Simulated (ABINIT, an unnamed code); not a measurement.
# MgS (F-43m): elastic constants by linear response, part 3 of 3

Aim: elastic and dielectric response of MgS (F-43m).

ABINIT 10.8.3; DFT LDA, scalar-relativistic, plane waves, PseudoDojo norm-conserving pseudopotentials.

So far, mean static dielectric tensor (ions relaxed, fixed cell): step 7 (zone-centre analysis) 6.62.

## 8. Finite strains in the unnamed code

Finite strains of the cell give the same constants by another road.

This step: DFT LDA, scalar-relativistic, plane waves, PseudoDojo norm-conserving pseudopotentials (unnamed code).

Input file input.yaml:

```yaml
crystal:
  lattice:
    - [-2.7981230482, 0.0, 2.7981230482]
    - [0.0, 2.7981230482, 2.7981230482]
    - [-2.7981230482, 2.7981230482, 0.0]
  atoms:
    - { symbol: Mg, position: [0.0, 0.0, 0.0] }
    - { symbol: S, position: [0.75, 0.75, 0.75] }
kpoints:
  mp_grid: { grid: [8, 8, 8] }
hamiltonian:
  xc: lda
  pseudopotentials: { kind: nc, accuracy: standard }
scf:
  occupations: { method: fixed }
output:
  forces: true
  stress: true
  eigenvalues: true
basis:
  ecutwfc: 1387.781
elastic:
  mode: relaxed_ion
```

On the command line:

```
$ dft run input.yaml --threads 4 --pin off --max-ram 16384MiB --backend cpu --events-out ev --progress --plain --runs-dir out
```

Output:

```text
Engine: dft, aarch64-unknown-linux-gnu
Pseudopotentials: kind: nc
Pseudopotential: Mg, nc, valence charge 10, recommended cutoff 1142.878222 eV (normal), Mg.nc.paw (PseudoDojo's, or run here from an input of PseudoDojo's; its table is named by hamiltonian.pseudopotentials.accuracy)
Pseudopotential: S, nc, valence charge 6, recommended cutoff 734.707429 eV (normal), S.nc.paw (PseudoDojo's, or run here from an input of PseudoDojo's; its table is named by hamiltonian.pseudopotentials.accuracy)
Functional definition: SPW92
  exchange = slater_x
  correlation = pw_c
Crystal: 2 atoms, lattice volume = 43.816 Å³
Basis set: ecut = 1387.781 eV, 5065 PW (Γ)
Bands: 12, of which v1, the nominal top of the filled ones, is band 8 counted from 1 (7 counted from 0)
Symmetry: 24 space group operations
Space group: F-43m (ITA 216), of the structure as read, at distance tolerance 3.5e-5 Å
k-points: 29 of 512 (time reversal used)
Non-local potential: Mg, projectors of the file, l = 0: 2, l = 1: 2
Non-local potential: S, projectors of the file, l = 0: 2, l = 1: 2, l = 2: 2
Initial density: superposition of atomic densities (chi_scale 0.1, normalization cell, long waves kept (reshape's long-wave potential 0.00 eV rms))
Initial wavefunctions: pseudopotential atomic-orbital guess
Functional: x = slater, c = lda
SCF iter   1: F=—  HF=-1917.107218 eV  |F-HF|=—  |Δ(HF+E_count)|=         —  Δρ=4.49e-2  dr2=6.71e-1  ethr=3.10e-3  ⟨swp⟩=5.0  Hψ=1966  notcnv=0  defer=43
preconditioner: auto → none  [insulator: Δε(μ)=3.636 eV  Ē_g=11.351 eV  n_scr=14 (ndim 8)  ℏωp=15.9 eV  f_vac=0.000  ε∞_Penn≈3.0]
SCF iter   2: F=—  HF=-1916.874217 eV  |F-HF|=—  |Δ(HF+E_count)|=   2.33e-1  Δρ=1.61e-2  dr2=6.96e-2  ethr=3.10e-3  ⟨swp⟩=3.0  Hψ=876  notcnv=0  defer=56
SCF iter   3: F=—  HF=-1916.857166 eV  |F-HF|=—  |Δ(HF+E_count)|=   1.71e-2  Δρ=4.74e-3  dr2=6.43e-3  ethr=4.35e-4  ⟨swp⟩=3.3  Hψ=653  notcnv=0  defer=54
SCF iter   4: F=—  HF=-1916.856265 eV  |F-HF|=—  |Δ(HF+E_count)|=   9.01e-4  Δρ=1.22e-3  dr2=2.34e-4  ethr=4.02e-5  ⟨swp⟩=2.2  Hψ=486  notcnv=0  defer=54
SCF iter   5: F=—  HF=-1916.856294 eV  |F-HF|=—  |Δ(HF+E_count)|=   2.88e-5  Δρ=7.99e-5  dr2=1.44e-6  ethr=1.47e-6  ⟨swp⟩=2.0  Hψ=433  notcnv=0  defer=54
SCF iter   6: F=—  HF=-1916.856226 eV  |F-HF|=—  |Δ(HF+E_count)|=   6.79e-5  Δρ=1.21e-5  dr2=2.95e-8  ethr=9.02e-9  ⟨swp⟩=2.8  Hψ=567  notcnv=0  defer=45
SCF iter   7: F=—  HF=-1916.856226 eV  |F-HF|=—  |Δ(HF+E_count)|=   9.55e-9  Δρ=1.14e-6  dr2=2.55e-10  ethr=1.84e-10  ⟨swp⟩=2.6  Hψ=515  notcnv=0  defer=45
SCF iter   8: F=—  HF=-1916.856226 eV  |F-HF|=—  |Δ(HF+E_count)|=  3.25e-11  Δρ=1.30e-7  dr2=4.45e-12  ethr=1.59e-12  ⟨swp⟩=2.3  Hψ=496  notcnv=0  defer=45
SCF iter   9: F=-1916.856226 eV  HF=-1916.856226 eV  |F-HF|=6.82e-13  |Δ(HF+E_count)|=  1.14e-12  Δρ=2.06e-8  dr2=6.83e-14  ethr=1.00e-12  ⟨swp⟩=6.9  Hψ=2441  notcnv=0
SCF 1 converged in 9 iterations: F = -1916.856226 eV  dr2 = 6.83e-14
Crystal: 2 atoms, lattice volume = 43.641 Å³
Basis set: ecut = 1387.781 eV, 5049 PW (Γ)
Symmetry: 8 space group operations
k-points: 59 of 512 (time reversal used)
Initial density: handed on by an earlier stage of this run
Initial wavefunctions: those handed on with the density
iter 1 solved again at ethr=5.62e-7 eV; its pass at ethr=3.10e-3 eV (dr2=9.00e-5 eV) is discarded
SCF iter   1: F=—  HF=-1916.856132 eV  |F-HF|=—  |Δ(HF+E_count)|=         —  Δρ=2.35e-4  dr2=3.15e-5  ethr=5.62e-7  ⟨swp⟩=3.6  Hψ=4883  notcnv=0  defer=110
preconditioner: auto → none  [insulator: Δε(μ)=3.367 eV  Ē_g=11.150 eV  n_scr=14 (ndim 8)  ℏωp=15.9 eV  f_vac=0.011  ε∞_Penn≈3.0]
SCF iter   2: F=—  HF=-1916.856125 eV  |F-HF|=—  |Δ(HF+E_count)|=   6.75e-6  Δρ=1.01e-4  dr2=4.34e-6  ethr=1.97e-7  ⟨swp⟩=2.1  Hψ=924  notcnv=0  defer=89
SCF iter   3: F=—  HF=-1916.856126 eV  |F-HF|=—  |Δ(HF+E_count)|=   1.06e-6  Δρ=3.49e-5  dr2=3.84e-7  ethr=2.71e-8  ⟨swp⟩=2.1  Hψ=1116  notcnv=0  defer=27
SCF iter   4: F=—  HF=-1916.856063 eV  |F-HF|=—  |Δ(HF+E_count)|=   6.26e-5  Δρ=7.81e-6  dr2=1.14e-8  ethr=2.40e-9  ⟨swp⟩=2.2  Hψ=910  notcnv=0  defer=3
SCF iter   5: F=—  HF=-1916.856063 eV  |F-HF|=—  |Δ(HF+E_count)|=   2.13e-9  Δρ=1.06e-6  dr2=1.43e-10  ethr=7.14e-11  ⟨swp⟩=2.6  Hψ=1200  notcnv=0  defer=3
SCF iter   6: F=—  HF=-1916.856063 eV  |F-HF|=—  |Δ(HF+E_count)|=  2.86e-11  Δρ=3.42e-7  dr2=1.52e-11  ethr=8.95e-13 (applied; sched 1.00e-12)  ⟨swp⟩=2.5  Hψ=1051  notcnv=0  defer=3
SCF iter   7: F=—  HF=-1916.856063 eV  |F-HF|=—  |Δ(HF+E_count)|=  8.19e-12  Δρ=4.12e-8  dr2=2.57e-13  ethr=9.48e-14 (applied; sched 1.00e-12)  ⟨swp⟩=2.0  Hψ=1043  notcnv=0  defer=3
SCF iter   8: F=-1916.856063 eV  HF=-1916.856063 eV  |F-HF|=9.09e-13  |Δ(HF+E_count)|=    0.00e0  Δρ=2.05e-9  dr2=1.23e-15  ethr=1.00e-12  ⟨swp⟩=5.0  Hψ=2545  notcnv=0
SCF 2 converged in 8 iterations: F = -1916.856063 eV  dr2 = 1.23e-15
Crystal: 2 atoms, lattice volume = 43.991 Å³
Basis set: ecut = 1387.781 eV, 5073 PW (Γ)
iter 1 solved again at ethr=1.40e-11 eV; its pass at ethr=3.10e-3 eV (dr2=2.24e-9 eV) is discarded
SCF iter   1: F=—  HF=-1916.856062 eV  |F-HF|=—  |Δ(HF+E_count)|=         —  Δρ=2.44e-6  dr2=1.92e-9  ethr=1.40e-11  ⟨swp⟩=3.6  Hψ=4578  notcnv=0  defer=63
preconditioner: auto → none  [insulator: Δε(μ)=3.328 eV  Ē_g=11.110 eV  n_scr=14 (ndim 8)  ℏωp=15.8 eV  f_vac=0.012  ε∞_Penn≈3.0]
SCF iter   2: F=—  HF=-1916.856062 eV  |F-HF|=—  |Δ(HF+E_count)|=  8.00e-11  Δρ=1.13e-6  dr2=3.28e-10  ethr=1.20e-11  ⟨swp⟩=2.1  Hψ=833  notcnv=0  defer=63
SCF iter   3: F=—  HF=-1916.856062 eV  |F-HF|=—  |Δ(HF+E_count)|=  1.15e-10  Δρ=3.35e-7  dr2=3.90e-11  ethr=2.05e-12  ⟨swp⟩=1.9  Hψ=851  notcnv=0  defer=63
SCF iter   4: F=—  HF=-1916.856062 eV  |F-HF|=—  |Δ(HF+E_count)|=  1.14e-12  Δρ=5.96e-8  dr2=7.49e-13  ethr=2.44e-13 (applied; sched 1.00e-12)  ⟨swp⟩=2.0  Hψ=920  notcnv=0  defer=63
SCF iter   5: F=—  HF=-1916.856062 eV  |F-HF|=—  |Δ(HF+E_count)|=  4.55e-13  Δρ=4.08e-8  dr2=3.28e-13  ethr=1.00e-12  ⟨swp⟩=6.0  Hψ=2707  notcnv=0
SCF iter   6: F=-1916.856062 eV  HF=-1916.856062 eV  |F-HF|=1.36e-12  |Δ(HF+E_count)|=    0.00e0  Δρ=1.05e-8  dr2=2.48e-14  ethr=1.00e-12  ⟨swp⟩=3.4  Hψ=2934  notcnv=0
SCF 3 converged in 6 iterations: F = -1916.856062 eV  dr2 = 2.48e-14
Crystal: 2 atoms, lattice volume = 43.903 Å³
SCF iter   1: F=—  HF=-1916.856185 eV  |F-HF|=—  |Δ(HF+E_count)|=         —  Δρ=5.96e-8  dr2=8.38e-14  ethr=1.00e-12  ⟨swp⟩=8.3  Hψ=4629  notcnv=0  defer=85
preconditioner: auto → none  [insulator: Δε(μ)=3.340 eV  Ē_g=11.122 eV  n_scr=14 (ndim 8)  ℏωp=15.9 eV  f_vac=0.012  ε∞_Penn≈3.0]
[...]
SCF 8 converged in 8 iterations: F = -1916.856163 eV  dr2 = 6.29e-15
relax step   3: F+E_penalty+E_count = -1916.85616272 eV  Δ(F+E_penalty+E_count) = -1.760e-5 eV  max|allowed force component| = 5.371e-7 eV/Å  Δτ_max = 0.0012 Å  (8 SCF iters, accepted)
[...]
relax step   1: F+E_penalty+E_count = -1916.85619518 eV  Δ(F+E_penalty+E_count) = +0.000e0 eV  max|allowed force component| = 1.334e-2 eV/Å  Δτ_max = 0.0000 Å  (9 SCF iters, accepted)
[...]
relax step   2: F+E_penalty+E_count = -1916.85621003 eV  Δ(F+E_penalty+E_count) = -1.485e-5 eV  max|allowed force component| = 5.390e-7 eV/Å  Δτ_max = 0.0011 Å  (7 SCF iters, accepted)
[...]
relax step   1: F+E_penalty+E_count = -1916.85619518 eV  Δ(F+E_penalty+E_count) = +0.000e0 eV  max|allowed force component| = 1.334e-2 eV/Å  Δτ_max = 0.0000 Å  (9 SCF iters, accepted)
[...]
relax step   2: F+E_penalty+E_count = -1916.85621003 eV  Δ(F+E_penalty+E_count) = -1.485e-5 eV  max|allowed force component| = 3.395e-9 eV/Å  Δτ_max = 0.0011 Å  (7 SCF iters, accepted)
[...]
relax step   1: F+E_penalty+E_count = -1916.85610332 eV  Δ(F+E_penalty+E_count) = +0.000e0 eV  max|allowed force component| = 2.668e-2 eV/Å  Δτ_max = 0.0000 Å  (9 SCF iters, accepted)
iter 1 solved again at ethr=1.23e-7 eV; its pass at ethr=3.10e-3 eV (dr2=1.96e-5 eV) is discarded
SCF iter   1: F=—  HF=-1916.856227 eV  |F-HF|=—  |Δ(HF+E_count)|=         —  Δρ=2.88e-4  dr2=2.05e-5  ethr=1.23e-7  ⟨swp⟩=3.1  Hψ=7317  notcnv=0  defer=188
SCF iter   2: F=—  HF=-1916.856235 eV  |F-HF|=—  |Δ(HF+E_count)|=   7.91e-6  Δρ=1.21e-4  dr2=1.88e-6  ethr=1.23e-7  ⟨swp⟩=2.4  Hψ=1565  notcnv=0  defer=159
SCF iter   3: F=—  HF=-1916.856163 eV  |F-HF|=—  |Δ(HF+E_count)|=   7.25e-5  Δρ=3.23e-5  dr2=1.05e-7  ethr=1.17e-8  ⟨swp⟩=2.2  Hψ=1523  notcnv=0  defer=18
SCF iter   4: F=—  HF=-1916.856163 eV  |F-HF|=—  |Δ(HF+E_count)|=   8.08e-9  Δρ=6.95e-6  dr2=4.62e-9  ethr=6.59e-10  ⟨swp⟩=2.0  Hψ=1369  notcnv=0  defer=17
SCF iter   5: F=—  HF=-1916.856163 eV  |F-HF|=—  |Δ(HF+E_count)|=  2.76e-10  Δρ=3.44e-7  dr2=4.44e-11  ethr=2.89e-11  ⟨swp⟩=1.7  Hψ=1319  notcnv=0  defer=18
SCF iter   6: F=—  HF=-1916.856163 eV  |F-HF|=—  |Δ(HF+E_count)|=  5.00e-12  Δρ=1.37e-7  dr2=4.32e-12  ethr=2.77e-13 (applied; sched 1.00e-12)  ⟨swp⟩=2.1  Hψ=1820  notcnv=0  defer=18
SCF iter   7: F=—  HF=-1916.856163 eV  |F-HF|=—  |Δ(HF+E_count)|=  2.27e-12  Δρ=4.75e-8  dr2=4.15e-13  ethr=2.70e-14 (applied; sched 1.00e-12)  ⟨swp⟩=2.9  Hψ=1776  notcnv=0  defer=18
SCF iter   8: F=-1916.856163 eV  HF=-1916.856163 eV  |F-HF|=0.00e0  |Δ(HF+E_count)|=  4.55e-13  Δρ=1.46e-8  dr2=2.79e-14  ethr=1.00e-12  ⟨swp⟩=5.1  Hψ=4011  notcnv=0
SCF 17 converged in 8 iterations: F = -1916.856163 eV  dr2 = 2.79e-14
relax step   2: F+E_penalty+E_count = -1916.85616272 eV  Δ(F+E_penalty+E_count) = -5.940e-5 eV  max|allowed force component| = 1.481e-6 eV/Å  Δτ_max = 0.0022 Å  (8 SCF iters, accepted)
iter 1 solved again at ethr=1.00e-12 eV; its pass at ethr=3.10e-3 eV (dr2=8.43e-13 eV) is discarded
SCF iter   1: F=—  HF=-1916.856163 eV  |F-HF|=—  |Δ(HF+E_count)|=         —  Δρ=1.51e-8  dr2=3.21e-14  ethr=1.00e-12  ⟨swp⟩=2.5  Hψ=6758  notcnv=0  defer=2
SCF iter   2: F=-1916.856163 eV  HF=-1916.856163 eV  |F-HF|=4.55e-13  |Δ(HF+E_count)|=  4.55e-13  Δρ=6.08e-9  dr2=3.79e-15  ethr=1.00e-12  ⟨swp⟩=5.5  Hψ=4011  notcnv=0
SCF 18 converged in 2 iterations: F = -1916.856163 eV  dr2 = 3.79e-15
SCF converged after 9 iterations
Free energy (F): -1916.856226 eV
Harris-Foulkes:  -1916.856226 eV  (|F-HF|=6.82e-13)
Internal energy: -1916.856226 eV  (E = F + TS)
E sigma→0 (E₀):  -1916.856226 eV
Fermi energy:    3.203261 eV
--- Per-component energies (eV) ---
  E_band       = -367.508148
  E_kinetic    = 1027.403988
  E_local      = -1954.720392  (includes V_loc(G=0)·N_el)
  E_nonlocal   = -452.849139
  E_hartree    = 686.108605
  E_xc         = -296.778175
  E_vxc        = -359.559808  (∫ρ·V_xc dr)
  E_ewald      = -926.021112
  E_smearing   = -0.000000  (= −TS)
  E_closure    = -0.000000  (closes the sum)
  Σ components = -1916.856226   (vs F -1916.856226, Δ=0.00e0)
--- Forces (eV/Å), atoms counted from 1 ---
  atom   1  Mg     0.00000000     0.00000000     0.00000000
  atom   2  S     -0.00000000    -0.00000000     0.00000000
  max |Σ_I F_I| component: 6.48e-17 eV/Å
--- Stress (GPa, compression-positive) ---
       -0.000926      -0.000000       0.000000
        0.000000      -0.000926       0.000000
        0.000000       0.000000      -0.000926
  P = ⅓ Tr σ = -0.0009 GPa (-0.009 kbar)
--- Band table (eV; the first three rows and the last of 29) ---
  k-point 0: bands = [... 4 lower, -8.1734, 3.2033, 3.2033, 3.2033, 6.5549, 11.0315, 11.0315, 11.0315]
  k-point 1: bands = [... 4 lower, -8.0773, 2.4706, 3.1466, 3.1466, 7.2454, 10.8486, 11.2150, 11.2150]
  k-point 2: bands = [... 4 lower, -7.8273, 1.2282, 3.0192, 3.0192, 8.0888, 10.9223, 11.2483, 11.2483]
  k-point 28: bands = [... 4 lower, -7.1600, 0.7738, 1.2309, 1.7708, 8.5754, 11.1410, 11.2465, 11.6479]
--- Elastic constants: 2 strain directions × 4 members + reference (group order 24) ---
  dense FFT box of the reference and of every strained cell: 50×50×50
  strains applied: 11, 23; error gains: componentwise 1.00 (the most a stress slope's error grows in a printed constant), spectral 1.73 (1 for all six strains in a standard setting)
  C = ∂σ_k/∂η_j (tension-positive GPa; Voigt order 11 22 33 23 13 12):
        74.593     54.784     54.784      0.000      0.000     -0.000
        54.784     74.593     54.784      0.000      0.000      0.000
        54.784     54.784     74.593      0.000      0.000     -0.000
        -0.000     -0.000      0.000     28.803     -0.000      0.000
        -0.000     -0.000      0.000      0.000     28.803      0.000
        -0.000      0.000      0.000     -0.000      0.000     28.803
  reference stress σ⁰ (GPa):      0.001      0.001      0.001     -0.000     -0.000      0.000
  C* (energy form; C + prestress term) asymmetry max|C*_kj − C*_jk| = 2.132e-14 GPa — a small one proves nothing (zero by symmetry where the batch's group is 432, −43m or m−3m); a large one is finite-difference/SCF noise where every solve meets its electron count
  moduli (Voigt/Reuss/Hill, GPa): K = 61.39/61.39/61.39   G = 21.24/16.34/18.79   E = 51.15   ν = 0.361
  mechanically stable: yes (min eigenvalue of sym C = 19.81 GPa)
  strain η (Voigt 11):  stress-route row diagonal C_11 = 74.59 GPa, energy-path curvature d²(F+E_count+ΔE)/dδ²/Ω₀ = 74.59 GPa
    cells at ±δ against ±2δ: C21 54.79 and 54.79 GPa, apart by 0.00 % of the column's largest entry
         δ    σ_11 (GPa)             F (eV)   n_scf  n_hpsi   n_pw
    -4.000e-3      -0.2980       -1916.8560633       8   14185   5141   relax 0 steps, max|allowed force component| 7.11e-17 eV/Å
    -2.000e-3      -0.1484       -1916.8561854       2    9160   5151   relax 0 steps, max|allowed force component| 6.42e-17 eV/Å
     2.000e-3       0.1500       -1916.8561845       2    7860   5174   relax 0 steps, max|allowed force component| 6.94e-17 eV/Å
     4.000e-3       0.2988       -1916.8560619       6   13341   5182   relax 0 steps, max|allowed force component| 6.07e-17 eV/Å
  strain η (Voigt 23):  stress-route row diagonal C_44 = 28.80 GPa, energy-path curvature d²(F+E_count+ΔE)/dδ²/Ω₀ = 28.80 GPa
    cells at ±δ against ±2δ: C44 28.80 and 28.80 GPa, apart by 0.00 % of the column's largest entry
         δ    σ_23 (GPa)             F (eV)   n_scf  n_hpsi   n_pw
    -4.000e-3      -0.1152       -1916.8561627       2   11561   5161   relax 3 steps, max|allowed force component| 5.37e-7 eV/Å
    -2.000e-3      -0.0576       -1916.8562100       2   11599   5166   relax 2 steps, max|allowed force component| 5.39e-7 eV/Å
     2.000e-3       0.0576       -1916.8562100       2   11592   5166   relax 2 steps, max|allowed force component| 3.39e-9 eV/Å
     4.000e-3       0.1152       -1916.8561627       2   11586   5161   relax 2 steps, max|allowed force component| 1.48e-6 eV/Å
```

Run time: 60 s. Hardware: 4 threads of Arm Neoverse V1, shared host; peak memory 0.55 GiB; 3.9 min of CPU time.

This step gave:

```
pressure : -9.26e-4 GPa
```

The Voigt bulk modulus by finite strains is 61.39 GPa.

## 9. The two compared

The two runs side by side. Further quantities:

```tsv
quantity	ABINIT	unnamed code
C11 (GPa)	74.59	74.59
C12 (GPa)	54.79	54.78
C13 (GPa)	54.79	54.78
C22 (GPa)	74.59	74.59
C23 (GPa)	54.79	54.78
C33 (GPa)	74.59	74.59
C44 (GPa)	28.8	28.8
C55 (GPa)	28.8	28.8
C66 (GPa)	28.8	28.8
```

## 10. Outcome

```json
{"space group after relaxation": "F-43m", "volume per atom": "21.9 Å³", "highest optical zone-centre mode (no LO-TO term)": "343.3 cm⁻¹", "highest mode moved by the LO-TO term": "431.0 cm⁻¹", "mean high-frequency dielectric constant": "4.20", "largest Born charge in size (third of the trace)": "1.87 e", "mean static dielectric constant": "6.62", "C11, C33, C44, C12 (relaxed ions)": "74.59, 74.59, 28.8, 54.79 GPa", "imaginary optical modes at the zone centre (no q mesh in this session)": "none"}
```

What this shows: MgS (F-43m) has a bulk modulus of 61.39 GPa (Voigt mean, relaxed ions). Its largest piezoelectric constant is 0.34 C/m² in size. At the LDA level the optical modes of MgS (F-43m) at the zone centre (no LO-TO term) lie at 343 cm⁻¹. Along the directions run, the highest mode that the macroscopic field moves lies at 431 cm⁻¹. Lattice motion raises the mean dielectric constant from 4.202 to 6.623. Letting the ions relax under strain lowers the stiffness by up to 27 GPa. Strain response and finite strains agree within 0.0 % of the largest constant. The Born charge of Mg is 1.874 e against a formal charge of +2, close to the ionic value. The Lyddane-Sachs-Teller relation holds: (ωLO/ωTO)² is 1.58 and ε₀/ε∞ is 1.58. These are harmonic frequencies at zero temperature: anharmonic shifts and linewidths and thermal expansion are left out. The structure comes from a database and need not be the phase that is stable at ambient conditions.

[Host names and launcher messages were left out of these logs when they were recorded.]

[Logs are printed without paths, hosts, clocks, repeated set-up lines and the standing remarks that a program may print on its own settings, such as how far it seeks lower states.]

[Hosts, paths, dates, database ids (printed as entryN), source tags and the programs' standing remarks are cut or masked in the printed files.]
